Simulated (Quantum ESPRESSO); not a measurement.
**NbC (Fm-3m): coupling and resistivity with EPW**

Wanted: λ, Tc and ρ(T) of NbC (Fm-3m) from Quantum ESPRESSO and EPW.

Main program and level: Quantum ESPRESSO 7.5; DFT PBE, scalar-relativistic, plane waves, PseudoDojo 0.4.1 norm-conserving pseudopotentials.

**What experiment says.**

“Superconductivity and topological aspects of the rock-salt carbides NbC and TaC” (2020, arxiv:2006.02321) reports for NbC, by specific heat (pressed powder pellet): Sommerfeld coefficient γ (normal-state electronic specific-heat coefficient) 3 ± 0.4 mJ/(mol K²).

“Superconductivity and Fermi Surface Nesting in the Candidate Dirac Semimetal NbC” (2020, arxiv:2010.14259) reports for NbC, by magnetic susceptibility (ZFC/FC, 20 Oe) (single crystal grown from Co flux): superconducting transition temperature (Tc from magnetic susceptibility) 11.5 K.

## Step 1: The starting structure

The structure is cubic, space group Fm-3m (No. 225). Conventional cell: a = 4.469 Å, b = 4.469 Å, c = 4.469 Å, α = 90.00°, β = 90.00°, γ = 90.00°. Nearest to Nb lie 6 C at 2.23 Å. Nearest to C lie 6 Nb at 2.23 Å. Farther neighbours are not listed.

## Step 2: Relaxation

The cell is relaxed under the functional used for all that follows.

relax.in reads:

```
 &control
    calculation='vc-relax',
    prefix='x',
    outdir='./tmp',
    pseudo_dir='./pseudo',
    tprnfor=.true.,
    tstress=.true.,
    etot_conv_thr=1.0d-05,
    forc_conv_thr=4.0d-04,
 /
 &system
    ibrav=0,
    nat=2,
    ntyp=2,
    ecutwfc=82.0,
    occupations='smearing',
    smearing='mv',
    degauss=0.02,
 /
 &electrons
    conv_thr=1.0d-11,
 /
 &ions
 /
 &cell
    press_conv_thr=0.4,
 /
ATOMIC_SPECIES
 Nb     92.9064  Nb.upf
 C      12.0110  C.upf
CELL_PARAMETERS angstrom
     0.000000000    2.234550000    2.234550000
     2.234550000    0.000000000    2.234550000
     2.234550000    2.234550000    0.000000000
ATOMIC_POSITIONS crystal
 Nb     0.000000000   0.000000000   0.000000000
 C      0.500000000   0.500000000   0.500000000
K_POINTS automatic
 9 9 9 0 0 0
```

Launch:

```sh
$ OMP_NUM_THREADS=1 mpirun -n 8 pw.x -nk 8 -in relax.in > relax.out
```

Output:

```text
Program PWSCF v.7.5

     This program is part of the open-source Quantum ESPRESSO suite
     for quantum simulation of materials; please cite
         "P. Giannozzi et al., J. Phys.:Condens. Matter 21 395502 (2009);
         "P. Giannozzi et al., J. Phys.:Condens. Matter 29 465901 (2017);
         "P. Giannozzi et al., J. Chem. Phys. 152 154105 (2020);
     in publications or presentations arising from this work. More details at

     Message from routine setup:
     using ibrav=0 with symmetry is DISCOURAGED, use correct ibrav instead

     G-vector sticks info
     --------------------
     sticks:   dense  smooth     PW     G-vecs:    dense   smooth      PW
     Sum         805     805    253                15089    15089    2637

     Using Slab Decomposition

     bravais-lattice index     =            0
     lattice parameter (alat)  =       5.9718  a.u.
     unit-cell volume          =     150.5902 (a.u.)^3
     number of atoms/cell      =            2
     number of atomic types    =            2
     number of electrons       =        17.00
     number of Kohn-Sham states=           13
     kinetic-energy cutoff     =      82.0000  Ry
     charge density cutoff     =     328.0000  Ry
     scf convergence threshold =      1.0E-11
     mixing beta               =       0.7000
     number of iterations used =            8  plain     mixing
     energy convergence thresh.=      1.0E-05
     force convergence thresh. =      4.0E-04
     press convergence thresh. =      4.0E-01
     Exchange-correlation= PBE
                           (   1   4   3   4   0   0   0)
     nstep                     =           50

     celldm(1)=   5.971782  celldm(2)=   0.000000  celldm(3)=   0.000000
     celldm(4)=   0.000000  celldm(5)=   0.000000  celldm(6)=   0.000000

     crystal axes: (cart. coord. in units of alat)
               a(1) = (   0.000000   0.707107   0.707107 )
               a(2) = (   0.707107   0.000000   0.707107 )
               a(3) = (   0.707107   0.707107   0.000000 )
[...]
estimated scf accuracy    <       1.06675575 Ry
     estimated scf accuracy    <       2.35493688 Ry
     estimated scf accuracy    <       0.01197061 Ry
     estimated scf accuracy    <       0.00823608 Ry
     estimated scf accuracy    <       0.01175331 Ry
     estimated scf accuracy    <       0.00195508 Ry
     estimated scf accuracy    <       0.00112590 Ry
     estimated scf accuracy    <       0.00024821 Ry
     estimated scf accuracy    <       0.00001267 Ry
     estimated scf accuracy    <       0.00002106 Ry
     estimated scf accuracy    <       0.00000030 Ry
     estimated scf accuracy    <       0.00000019 Ry
     estimated scf accuracy    <       0.00000007 Ry
     estimated scf accuracy    <       0.00000001 Ry
     estimated scf accuracy    <          2.3E-09 Ry
     estimated scf accuracy    <          9.4E-10 Ry
     estimated scf accuracy    <          1.7E-09 Ry
     estimated scf accuracy    <          5.3E-10 Ry
     estimated scf accuracy    <          6.9E-11 Ry
     estimated scf accuracy    <          2.4E-12 Ry
     the Fermi energy is    18.7484 ev
!    total energy              =    -136.69913998 Ry
     estimated scf accuracy    <          4.7E-15 Ry
     convergence has been achieved in  21 iterations
          total   stress  (Ry/bohr**3)                   (kbar)     P=        0.22
   JOB DONE.
```

Elapsed: 12 s, on 8 MPI ranks of Arm Neoverse V2, shared host; 92 s of CPU time.

This step gave:

- free energy: -1859.8865 eV
- pressure: 0.02200 GPa
- volume per atom: 11.29 Å³/atom

The volume ends at 11.29 Å³ an atom, +1.2 % from the start.

## Step 3: Ground state

Linear response needs a tightly converged ground state.

scf.in reads:

```
 &control
    calculation='scf',
    prefix='x',
    outdir='./tmp',
    pseudo_dir='./pseudo',
    tprnfor=.true.,
    tstress=.true.,
 /
 &system
    ibrav=0,
    nat=2,
    ntyp=2,
    ecutwfc=82.0,
    occupations='smearing',
    smearing='mv',
    degauss=0.02,
 /
 &electrons
    conv_thr=1.0d-12,
 /
ATOMIC_SPECIES
 Nb     92.9064  Nb.upf
 C      12.0110  C.upf
CELL_PARAMETERS angstrom
     0.000000000    2.243214800    2.243214800
     2.243214800    0.000000000    2.243214800
     2.243214800    2.243214800    0.000000000
ATOMIC_POSITIONS crystal
 Nb     0.000000000   0.000000000   0.000000000
 C      0.500000000   0.500000000   0.500000000
K_POINTS automatic
 9 9 9 0 0 0
```

Launch:

```sh
$ OMP_NUM_THREADS=1 mpirun -n 8 pw.x -nk 8 -in scf.in > scf.out
```

Output:

```text
[banner, memory and clock lines left out]
[...]
number of Kohn-Sham states=           13
     number of k points=    35  Marzari-Vanderbilt smearing, width (Ry)=  0.0200
     estimated scf accuracy    <       1.06268238 Ry
     estimated scf accuracy    <       2.34641832 Ry
     estimated scf accuracy    <       0.01293369 Ry
     estimated scf accuracy    <       0.00901401 Ry
     estimated scf accuracy    <       0.01156537 Ry
     estimated scf accuracy    <       0.00230162 Ry
     estimated scf accuracy    <       0.00116666 Ry
     estimated scf accuracy    <       0.00025176 Ry
     estimated scf accuracy    <       0.00000189 Ry
     estimated scf accuracy    <       0.00001537 Ry
     estimated scf accuracy    <       0.00000040 Ry
     estimated scf accuracy    <          9.0E-09 Ry
     estimated scf accuracy    <          7.1E-11 Ry
     estimated scf accuracy    <          8.6E-11 Ry
     estimated scf accuracy    <          9.5E-12 Ry
     estimated scf accuracy    <          2.2E-12 Ry
     estimated scf accuracy    <          1.5E-12 Ry
     the Fermi energy is    18.7484 ev
!    total energy              =    -136.69913998 Ry
     estimated scf accuracy    <          2.7E-13 Ry
     convergence has been achieved in  18 iterations
          total   stress  (Ry/bohr**3)                   (kbar)     P=        0.22
```

Run time: 3.9 s. Hardware: 8 MPI ranks; 30 s of CPU time.

Numbers from this step:

- Fermi energy: 18.75 eV

The Fermi level lies at 18.75 eV and the pressure is 0.022 GPa.

[end of part 1 of 5]

[The logs of pw.x and epw.x are selected lines.]

[Logs are printed without paths, hosts, clocks, repeated set-up lines and the standing remarks that a program may print on its own settings, such as how far it seeks lower states.]

[Hosts, paths, dates, database ids (printed as entryN), source tags and the programs' standing remarks are cut or masked in the printed files.]
